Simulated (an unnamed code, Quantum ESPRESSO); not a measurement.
# Hf (Hafnium): vibrational entropy S against temperature, fitted and tested on a withheld row

System: Hf (Hafnium), 2 Hf in the cell, space group P6_3/mmc. Cell as run: a = 3.199, b = 3.199, c = 5.059 Å, angles 90.0, 90.0, 120.0°, 2 atoms.

Method: DFT PBE, scalar-relativistic, plane waves, PseudoDojo norm-conserving pseudopotentials (Quantum ESPRESSO 7.5). Settings shared by all rows: cutoff 50 Ry, 15×15×8 k-mesh, Marzari-Vanderbilt occupations, smearing width 0.02 Ry, 3×3×2 q-mesh, acoustic sum rule “crystal”, DOS mesh 16×16×9. λ is 0.49 by Gaussian broadening on the dense mesh and 0.38 by the unnamed code's sums without a broadening; neither is converged in the meshes. These are harmonic frequencies at zero temperature: anharmonic shifts and linewidths and thermal expansion are left out. Spin-orbit coupling is left out, which can matter for the heavy elements here. The relaxation ran at 50 Ry, under the 58 Ry recommended for these files; the stress of so short a basis can leave the cell about one per cent too small. The cutoff lies under the value recommended for these files.

Harmonic thermodynamic functions per atom, summed over the density of states scaled to three modes an atom; melting is ignored.

Results; the value marked ? is withheld:

```tsv
temperature (K)	vibrational entropy S (J/mol-atom/K)
0	0.00
50	6.71
100	18.63
200	34.23
300	44.01
400	51.06
500	?
600	61.09
700	64.92
800	68.24
900	71.17
1000	73.79
```

Q: Choose a law, fit it, and give the withheld vibrational entropy S (temperature = 500 K).

**Law.** At high temperature the harmonic entropy is S = 3R [ln(T/θ₀) + 1] + b/T², with kθ₀ the geometric mean of ħω, so S − 3R ln T is a straight line in 1/T² (3R = 24.943 J/(mol K), T in K). Only rows from 300 K up are used. In symbols, S − 3R ln T = c0 + c1 (10⁴/T²), with vibrational entropy S in J/mol-atom/K.

**Fit.** Least squares on 7 rows: the means are 0.0371096 for 10⁴/T² and -98.4459 for S − 3R ln T; the sums about the means are Sxx = 0.00829651 and Sxy = 0.0203959. So c1 = Sxy/Sxx = 2.4584 and c0 = -98.4459 − c1 × 0.0371096 = -98.5371.

```tsv
temperature (K)	10⁴/T²	S − 3R ln T	computed	fit	computed − fit
300	0.11111	-98.2617	44.01	44.008	0.002
400	0.0625	-98.3875	51.06	51.064	-0.004
600	0.027778	-98.4712	61.09	61.092	-0.002
700	0.020408	-98.4862	64.92	64.919	0.001
800	0.015625	-98.4969	68.24	68.238	0.002
900	0.012346	-98.5049	71.17	71.168	0.002
1000	0.01	-98.5129	73.79	73.790	0.000
```

The intercept is 3R (1 − ln θ₀), so θ₀ = exp(1 − c0/3R) = 141 K, or 98.2 cm⁻¹.

**Prediction.** At temperature = 500 K, 10⁴/T² = 0.04, the fit gives S − 3R ln T = -98.4388, so the law predicts 56.575 J/mol-atom/K. The computed value is 56.58 J/mol-atom/K, within one unit of its last digit of the prediction. The row lies between fitted rows, so this is an interpolation.

Wall times in the study that this comes from, which may hold more runs than are used here (PBE, Hf, 2 atoms, k-mesh 15×15×8, cutoff 50 Ry, q-mesh 3×3×2), on shared hosts:

| program | run | hardware | wall time |
| --- | --- | --- | --- |
| Quantum ESPRESSO's ph.x | phonons by linear response | 8 MPI ranks of Intel Xeon at 2.70GHz | 47 min |
| Quantum ESPRESSO's matdyn.x | phonon density of states, Eliashberg function | 1 thread of Intel Xeon at 2.70GHz | 22 s |

Each time is that of one step. Some steps read the files of earlier runs, which need not all be listed here.

[Host names and launcher messages were left out of these logs when they were recorded.]

[Logs are printed without paths, hosts, clocks, repeated set-up lines and the standing remarks that a program may print on its own settings, such as how far it seeks lower states.]

[Hosts, paths, dates, database ids (printed as entryN), source tags and the programs' standing remarks are cut or masked in the printed files.]
